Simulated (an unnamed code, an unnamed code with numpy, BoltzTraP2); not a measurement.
## AlN: deformation potentials from strained cells

What does a small strain do to the gap and valleys of AlN? The cell was relaxed beforehand at this level; its volume lies 4.2 % under that of the starting entry.

Method: DFT LDA, scalar-relativistic, plane waves, PAW, in the unnamed code.

Report form: the programs' logs are mostly left out.

## 1. The starting structure

Symmetry: P6_3/mmc, No. 194, hexagonal system. Conventional cell: a = 3.276 Å, b = 3.276 Å, c = 4.102 Å, α = 90.00°, β = 90.00°, γ = 120.00°. Al has 5 N at 1.89 to 2.05 Å nearest. Nearest to N lie 5 Al at 1.89 to 2.05 Å. Farther neighbours and most contacts between anions are not listed.

Coordinates:

```cif
data_structure
_symmetry_space_group_name_H-M 'P 1'
_symmetry_Int_Tables_number 1
_cell_length_a 3.2757
_cell_length_b 3.2757
_cell_length_c 4.1018
_cell_angle_alpha 90.000
_cell_angle_beta 90.000
_cell_angle_gamma 120.000
_cell_volume 38.12
loop_
_atom_site_label
_atom_site_type_symbol
_atom_site_fract_x
_atom_site_fract_y
_atom_site_fract_z
_atom_site_occupancy
Al1 Al 0.33333 0.66667 0.75000 1
Al2 Al 0.66667 0.33333 0.25000 1
N3 N 0.33333 0.66667 0.25000 1
N4 N 0.66667 0.33333 0.75000 1
```

## 2. Tight relaxation

The runs that follow take small differences, which need a base closer to rest than an ordinary relaxation gives.

File input.yaml:

```yaml
crystal:
  lattice:
    - [3.2756591287, 0.0, 0.0]
    - [-1.6378295644, 2.8368040196, 0.0]
    - [0.0, 0.0, 4.1018058458]
  atoms:
    - { symbol: Al, position: [0.3333333333, 0.6666666667, 0.75] }
    - { symbol: Al, position: [0.6666666667, 0.3333333333, 0.25] }
    - { symbol: "N", position: [0.3333333333, 0.6666666667, 0.25] }
    - { symbol: "N", position: [0.6666666667, 0.3333333333, 0.75] }
kpoints:
  mp_grid: { grid: [9, 9, 6] }
hamiltonian:
  xc: lda
scf:
  occupations: { method: fixed }
output:
  forces: true
  stress: true
  eigenvalues: true
relax:
  adjacent_minimum: "off"
  f_tol: 0.001
  max_steps: 60
  cell: { stress_tol: 0.01 }
```

On the command line:

```console
dft run input.yaml --threads 2 --pin off --max-ram 5120MiB --backend cpu --events-out ev --progress --plain --runs-dir out
```

The job ended after 1.4 s (2 threads of Arm Neoverse V2, shared host; peak memory 0.29 GiB; 2.5 s of CPU time).

Little changed from the start: no atom moved by 0.005 Å and no cell edge by 0.1 %.

This step gave:

```
free energy                         : -1779.3538 eV
pressure                            : 0.001698 GPa
energy per atom                     : -444.8384 eV
volume per atom                     : 9.529 Å³
VBM k                               : 0, 0, 0
CBM k                               : 0, 0, 0
gap on the ground-state mesh        : 3.618 eV
direct gap on the ground-state mesh : 3.618 eV
```

## 3. Effective masses

The curvature is taken from levels at small steps around each extremum, in 13 directions and at two step lengths.

input.yaml, the sections that differ from step 2:

```yaml
scf:
  occupations: { method: gaussian, width: 0.01 }
  n_extra_bands: 10
output:
  eigenvalues: true
  eigenstates:
    kpoints:
      - [0.0, 0.0, 0.0]
      - [0.004170699, -0.002085349, 0.0]
      - [0.0, 0.003611931, 0.0]
      - [0.0, 0.0, 0.005222581]
      - [0.002949129, 0.001079456, 0.0]
      - [0.002949129, -0.004028586, 0.0]
      - [0.002949129, -0.001474565, 0.003692923]
      - [0.002949129, -0.001474565, -0.003692923]
      [... 151 more points cut here ...]
checkpoint:
  read: start.run
  write: ck
  compress: false
  write_wavefunctions: false
  write_every: 100000
# crystal, kpoints, hamiltonian: as in step 2
# relax: removed
```

The job ended after 2.2 s (2 threads; peak memory 0.28 GiB).

Numbers from this step:

```
gap                             : 3.618 eV
least direct gap at the extrema : 3.618 eV
```

Principal masses from central differences at 0.008 and 0.03 1/Å; none where several bands meet, where no mass tensor could be fitted or where the gap at the point is too small for a parabola. Band extrema:

| band | point | k1 | k2 | k3 | valleys in the zone | degeneracy | E - E_VBM (eV) | direct gap there (eV) | m1 (m_e) | m2 (m_e) | m3 (m_e) | DOS mass of one valley (m_e) | conductivity mass (m_e) | non-parabolicity (1/eV) |
| --- | --- | --- | --- | --- | --- | --- | --- | --- | --- | --- | --- | --- | --- | --- |
| conduction | Γ | 0 | 0 | 0 | 1 | 1 | 3.618 | 3.618 | 0.323 | 0.323 | 0.375 | 0.34 | 0.339 | - |
| conduction | M | 0 | -0.5 | 0 | 3 | 1 | 3.855 | 5.27 | 0.297 | 0.731 | 0.881 | 0.576 | 0.511 | - |
| valence | Γ | 0 | 0 | 0 | 1 | 1 | 0 | 3.618 | 0.305 | 0.901 | 0.901 | 0.628 | 0.546 | - |

The refined gap is 3.618 eV, within a few meV of the value on the ground-state mesh.

## 4. Strained cell: uniform, +0.5 %

Uniform scaling of the cell gives the volume potentials and the stiffness against it.

The cell differs from the one that the last finished run ended in (a 3.276 → 3.292 Å, b 3.276 → 3.292 Å, c 4.102 → 4.122 Å).

File input.yaml:

```yaml
crystal:
  lattice:
    - [3.2920374243, 0.0, 0.0]
    - [-1.6460187122, 2.8509880397, 0.0]
    - [0.0, 0.0, 4.122314875]
  atoms:
    - { symbol: Al, position: [0.3333333333, 0.6666666667, 0.75] }
    - { symbol: Al, position: [0.6666666667, 0.3333333333, 0.25] }
    - { symbol: "N", position: [0.3333333333, 0.6666666667, 0.25] }
    - { symbol: "N", position: [0.6666666667, 0.3333333333, 0.75] }
kpoints:
  mp_grid: { grid: [6, 6, 4] }
hamiltonian:
  xc: lda
scf:
  occupations: { method: gaussian, width: 0.01 }
  n_extra_bands: 7
output:
  forces: true
  stress: true
  eigenvalues: true
  eigenstates:
    kpoints:
      - [0.0, 0.0, 0.0]
      - [0.5, 0.5, 0.0]
      - [0.0, 0.5, 0.0]
      - [0.5, 0.0, 0.0]
      - [0.0, 0.0, 0.0]
  write_potential: true
  volumetric_format: npy
```

Elapsed: 0.62 s, on 2 threads; peak memory 0.26 GiB; 1.1 s of CPU time.

A gap read on the k-mesh alone can miss the band edges.

From the run's Fermi level; bands 1 to 8 are filled. Levels at the listed points:

| k1 | k2 | k3 | band 6 (eV) | band 7 (eV) | band 8 (eV) | band 9 (eV) | band 10 (eV) | band 11 (eV) |
| --- | --- | --- | --- | --- | --- | --- | --- | --- |
| 0 | 0 | 0 | -3.359 | -3.359 | -1.754 | 1.754 | 2.723 | 6.44 |
| 0.5 | 0.5 | 0 | -6.018 | -4.72 | -3.155 | 2.059 | 5.461 | 5.589 |
| 0 | 0.5 | 0 | -6.018 | -4.72 | -3.155 | 2.059 | 5.461 | 5.589 |
| 0.5 | 0 | 0 | -6.018 | -4.72 | -3.155 | 2.059 | 5.461 | 5.589 |
| 0 | 0 | 0 | -3.359 | -3.359 | -1.754 | 1.754 | 2.723 | 6.44 |

The pressure is -3.29 GPa.

## 5. Strained cell: uniform, -0.5 %

The opposite sign, so that central differences cancel the even orders.

The cell differs from the one that the last finished run ended in (a 3.292 → 3.259 Å, b 3.292 → 3.259 Å, c 4.122 → 4.081 Å).

input.yaml: that of step 4 with these lines changed.

```diff
@@ -2,5 +2,5 @@
   lattice:
-    - [3.2920374243, 0.0, 0.0]
-    - [-1.6460187122, 2.8509880397, 0.0]
-    - [0.0, 0.0, 4.122314875]
+    - [3.2592808331, 0.0, 0.0]
+    - [-1.6296404166, 2.8226199995, 0.0]
+    - [0.0, 0.0, 4.0812968166]
   atoms:
```

It took 0.6 s on 2 threads; peak memory 0.26 GiB.

From the run's Fermi level; bands 1 to 8 are filled. Levels at the listed points:

| k1 | k2 | k3 | band 6 (eV) | band 7 (eV) | band 8 (eV) | band 9 (eV) | band 10 (eV) | band 11 (eV) |
| --- | --- | --- | --- | --- | --- | --- | --- | --- |
| 0 | 0 | 0 | -3.531 | -3.531 | -1.864 | 1.864 | 2.862 | 6.491 |
| 0.5 | 0.5 | 0 | -6.185 | -4.929 | -3.294 | 2.032 | 5.393 | 5.76 |
| 0 | 0.5 | 0 | -6.185 | -4.929 | -3.294 | 2.032 | 5.393 | 5.76 |
| 0.5 | 0 | 0 | -6.185 | -4.929 | -3.294 | 2.032 | 5.393 | 5.76 |
| 0 | 0 | 0 | -3.531 | -3.531 | -1.864 | 1.864 | 2.862 | 6.491 |

The pressure is 3.52 GPa.

The run ends at a pressure of 3.52 GPa.

## 6. Strained cell: along x, +0.5 %

A stretch along x gives the potentials and stresses for that axis.

The cell differs from the one that the last finished run ended in (a 3.259 → 3.292 Å, b 3.259 → 3.280 Å, c 4.081 → 4.102 Å).

input.yaml: that of step 5 with these lines changed.

```diff
@@ -2,5 +2,5 @@
   lattice:
-    - [3.2592808331, 0.0, 0.0]
-    - [-1.6296404166, 2.8226199995, 0.0]
-    - [0.0, 0.0, 4.0812968166]
+    - [3.2920374243, 0.0, 0.0]
+    - [-1.6460187122, 2.8368040196, 0.0]
+    - [0.0, 0.0, 4.1018058458]
   atoms:
@@ -30 +30,5 @@
   volumetric_format: npy
+relax:
+  adjacent_minimum: "off"
+  f_tol: 0.002
+  max_steps: 30
```

Run time: 2.5 s. Hardware: 2 threads; peak memory 0.28 GiB; 4.7 s of CPU time.

No atom moved by 0.005 Å in the relaxation.

From the run's Fermi level; bands 1 to 8 are filled. Levels at the listed points:

| k1 | k2 | k3 | band 6 (eV) | band 7 (eV) | band 8 (eV) | band 9 (eV) | band 10 (eV) | band 11 (eV) |
| --- | --- | --- | --- | --- | --- | --- | --- | --- |
| 0 | 0 | 0 | -3.415 | -3.393 | -1.794 | 1.794 | 2.765 | 6.403 |
| 0.5 | 0.5 | 0 | -6.054 | -4.791 | -3.17 | 2.069 | 5.474 | 5.688 |
| 0 | 0.5 | 0 | -6.034 | -4.777 | -3.203 | 2.015 | 5.429 | 5.625 |
| 0.5 | 0 | 0 | -6.054 | -4.791 | -3.17 | 2.069 | 5.474 | 5.688 |
| 0 | 0 | 0 | -3.415 | -3.393 | -1.794 | 1.794 | 2.765 | 6.403 |

## 7. Strained cell: along x, -0.5 %

The same strain reversed: the difference of the two runs gives the linear term.

The cell differs from the one that the last finished run ended in (a 3.292 → 3.259 Å, b 3.280 → 3.272 Å, γ 120.1 → 119.9°).

input.yaml: that of step 6 with these lines changed.

```diff
@@ -2,4 +2,4 @@
   lattice:
-    - [3.2920374243, 0.0, 0.0]
-    - [-1.6460187122, 2.8368040196, 0.0]
+    - [3.2592808331, 0.0, 0.0]
+    - [-1.6296404166, 2.8368040196, 0.0]
     - [0.0, 0.0, 4.1018058458]
```

Wall time 3 s (2 threads); peak memory 0.28 GiB.

Hardly anything moved in the relaxation; the energy changed by under 0.2 meV an atom.

From the run's Fermi level; bands 1 to 8 are filled. Levels at the listed points:

| k1 | k2 | k3 | band 6 (eV) | band 7 (eV) | band 8 (eV) | band 9 (eV) | band 10 (eV) | band 11 (eV) |
| --- | --- | --- | --- | --- | --- | --- | --- | --- |
| 0 | 0 | 0 | -3.497 | -3.474 | -1.824 | 1.824 | 2.817 | 6.434 |
| 0.5 | 0.5 | 0 | -6.148 | -4.857 | -3.278 | 2.023 | 5.38 | 5.659 |
| 0 | 0.5 | 0 | -6.169 | -4.871 | -3.244 | 2.077 | 5.426 | 5.724 |
| 0.5 | 0 | 0 | -6.148 | -4.857 | -3.278 | 2.023 | 5.38 | 5.659 |
| 0 | 0 | 0 | -3.497 | -3.474 | -1.824 | 1.824 | 2.817 | 6.434 |

## 8. Strained cell: along z, +0.5 %

A stretch along z gives the potentials and stresses for that axis.

The cell differs from the one that the last finished run ended in (a 3.259 → 3.276 Å, c 4.102 → 4.122 Å; other edges change by under 0.2 %).

input.yaml: that of step 7 with these lines changed.

```diff
@@ -2,5 +2,5 @@
   lattice:
-    - [3.2592808331, 0.0, 0.0]
-    - [-1.6296404166, 2.8368040196, 0.0]
-    - [0.0, 0.0, 4.1018058458]
+    - [3.2756591287, 0.0, 0.0]
+    - [-1.6378295644, 2.8368040196, 0.0]
+    - [0.0, 0.0, 4.122314875]
   atoms:
@@ -30,5 +30 @@
   volumetric_format: npy
-relax:
-  adjacent_minimum: "off"
-  f_tol: 0.002
-  max_steps: 30
```

Elapsed: 0.6 s, on 2 threads; peak memory 0.26 GiB.

From the run's Fermi level; bands 1 to 8 are filled. Levels at the listed points:

| k1 | k2 | k3 | band 6 (eV) | band 7 (eV) | band 8 (eV) | band 9 (eV) | band 10 (eV) | band 11 (eV) |
| --- | --- | --- | --- | --- | --- | --- | --- | --- |
| 0 | 0 | 0 | -3.44 | -3.44 | -1.785 | 1.785 | 2.776 | 6.471 |
| 0.5 | 0.5 | 0 | -6.125 | -4.794 | -3.24 | 2.05 | 5.398 | 5.603 |
| 0 | 0.5 | 0 | -6.125 | -4.794 | -3.24 | 2.05 | 5.398 | 5.603 |
| 0.5 | 0 | 0 | -6.125 | -4.794 | -3.24 | 2.05 | 5.398 | 5.603 |
| 0 | 0 | 0 | -3.44 | -3.44 | -1.785 | 1.785 | 2.776 | 6.471 |

At this level the gap is 3.57 eV on the k-mesh of the self-consistent run, which can miss the band edges.

## 9. Strained cell: along z, -0.5 %

The cell differs from the one that the last finished run ended in (c 4.122 → 4.081 Å).

input.yaml: that of step 8 with these lines changed.

```diff
@@ -4,3 +4,3 @@
     - [-1.6378295644, 2.8368040196, 0.0]
-    - [0.0, 0.0, 4.122314875]
+    - [0.0, 0.0, 4.0812968166]
   atoms:
```

Elapsed: 0.6 s, on 2 threads; peak memory 0.26 GiB; 1 s of CPU time.

From the run's Fermi level; bands 1 to 8 are filled. Levels at the listed points:

| k1 | k2 | k3 | band 6 (eV) | band 7 (eV) | band 8 (eV) | band 9 (eV) | band 10 (eV) | band 11 (eV) |
| --- | --- | --- | --- | --- | --- | --- | --- | --- |
| 0 | 0 | 0 | -3.449 | -3.449 | -1.833 | 1.833 | 2.809 | 6.461 |
| 0.5 | 0.5 | 0 | -6.076 | -4.853 | -3.208 | 2.042 | 5.457 | 5.746 |
| 0 | 0.5 | 0 | -6.076 | -4.853 | -3.208 | 2.042 | 5.457 | 5.746 |
| 0.5 | 0 | 0 | -6.076 | -4.853 | -3.208 | 2.042 | 5.457 | 5.746 |
| 0 | 0 | 0 | -3.449 | -3.449 | -1.833 | 1.833 | 2.809 | 6.461 |

The run ends at a pressure of 1.04 GPa.

## 10. Deformation potentials

Levels of different cells share no zero. Differences between bands need none; single edges are taken against the potential at the nuclei.

This step: DFT LDA, scalar-relativistic, plane waves, PAW (unnamed code with numpy post-processing).

Numbers from this step:

* modulus for uniform scaling (Voigt): 227 GPa
* conduction volume potential: -5.743 eV, from the electrostatic potential at the nuclei
* valence volume potential: 1.592 eV, from the electrostatic potential at the nuclei
* longitudinal constants: 372.1, 372.1, 326.5 GPa, along x, y and z of the run's Cartesian frame, ions relaxed
* effective acoustic potentials: 5.45, 4.17 eV, electrons and holes, as the scattering model takes them: the volume part, with a shear part where a uniaxial potential or b and d were obtained; below cubic symmetry the r.m.s. over the strain directions that were run, each counted once
* bulk modulus: 223.1 GPa
* volume deformation potential of the gap: -7.335 eV, dE_gap/dlnV
* pressure coefficient of the gap: 34.6 meV/GPa

Central differences at +-0.005; hydro per unit volume strain; mean over a degenerate set; potential at the nuclei: smooth potential under a Gaussian of 0.2 Å, mean over atoms; neither reference gives absolute potentials. Deformation, by row:

| strain | band | point | kx (Å⁻¹) | ky (Å⁻¹) | kz (Å⁻¹) | dE/d(strain), from the electrostatic potential at the nuclei (eV) | the same from the deepest semicore band (eV) | lowest branch less the mean (eV) | highest branch less the mean (eV) |
| --- | --- | --- | --- | --- | --- | --- | --- | --- | --- |
| hydro | conduction | Γ | 0 | 0 | 0 | -5.743 | - | - | - |
| hydro | conduction | M | -0.959 | 0.554 | 0 | -1.166 | - | - | - |
| hydro | valence | Γ | 0 | 0 | 0 | 1.592 | - | - | - |
| xx | conduction | Γ | 0 | 0 | 0 | -6.728 | - | - | - |
| xx | conduction | M | -0.959 | 0.554 | 0 | 0.903 | - | - | - |
| xx | conduction | M | 0 | -1.107 | 0 | -9.783 | - | - | - |
| xx | valence | Γ | 0 | 0 | 0 | -0.546 | - | - | - |
| zz | conduction | Γ | 0 | 0 | 0 | -3.767 | - | - | - |
| zz | conduction | M | -0.959 | 0.554 | 0 | 1.823 | - | - | - |
| zz | valence | Γ | 0 | 0 | 0 | 5.875 | - | - | - |

One per cent more volume, by uniform scaling, moves the gap of 3.62 eV by -73 meV.

## 11. What came out

```json
{"modulus for uniform scaling (Voigt)": "227 GPa", "conduction volume potential": "-5.743 eV, from the electrostatic potential at the nuclei", "valence volume potential": "1.592 eV, from the electrostatic potential at the nuclei", "longitudinal constants": "372.1, 372.1, 326.5 GPa, along x, y and z of the run's Cartesian frame, ions relaxed", "effective acoustic potentials": "5.45, 4.17 eV, electrons and holes, as the scattering model takes them: the volume part, with a shear part where a uniaxial potential or b and d were obtained; below cubic symmetry the r.m.s. over the strain directions that were run, each counted once", "bulk modulus": "223.1 GPa", "volume deformation potential of the gap": "-7.335 eV, dE_gap/dlnV", "pressure coefficient of the gap": "34.6 meV/GPa"}
```

What this shows: The gap changes by -7.33 eV per unit of uniform volume strain, and by 35 meV per GPa of hydrostatic pressure. Uniform shrinking of the cell opens the gap. Differences between bands need no reference. Shifts of a single edge depend on the reference, and the one used here is not absolute. Below cubic symmetry pressure strains the axes unequally, so the pressure coefficient is built from the potentials along the axes and differs from −a/B.

[Launcher and loader lines and one remark on files are left out of these logs.]

[Logs are printed without paths, hosts, clocks, repeated set-up lines and the standing remarks that a program may print on its own settings, such as how far it seeks lower states.]

[Hosts, paths, dates, database ids (printed as entryN), source tags and the programs' standing remarks are cut or masked in the printed files.]
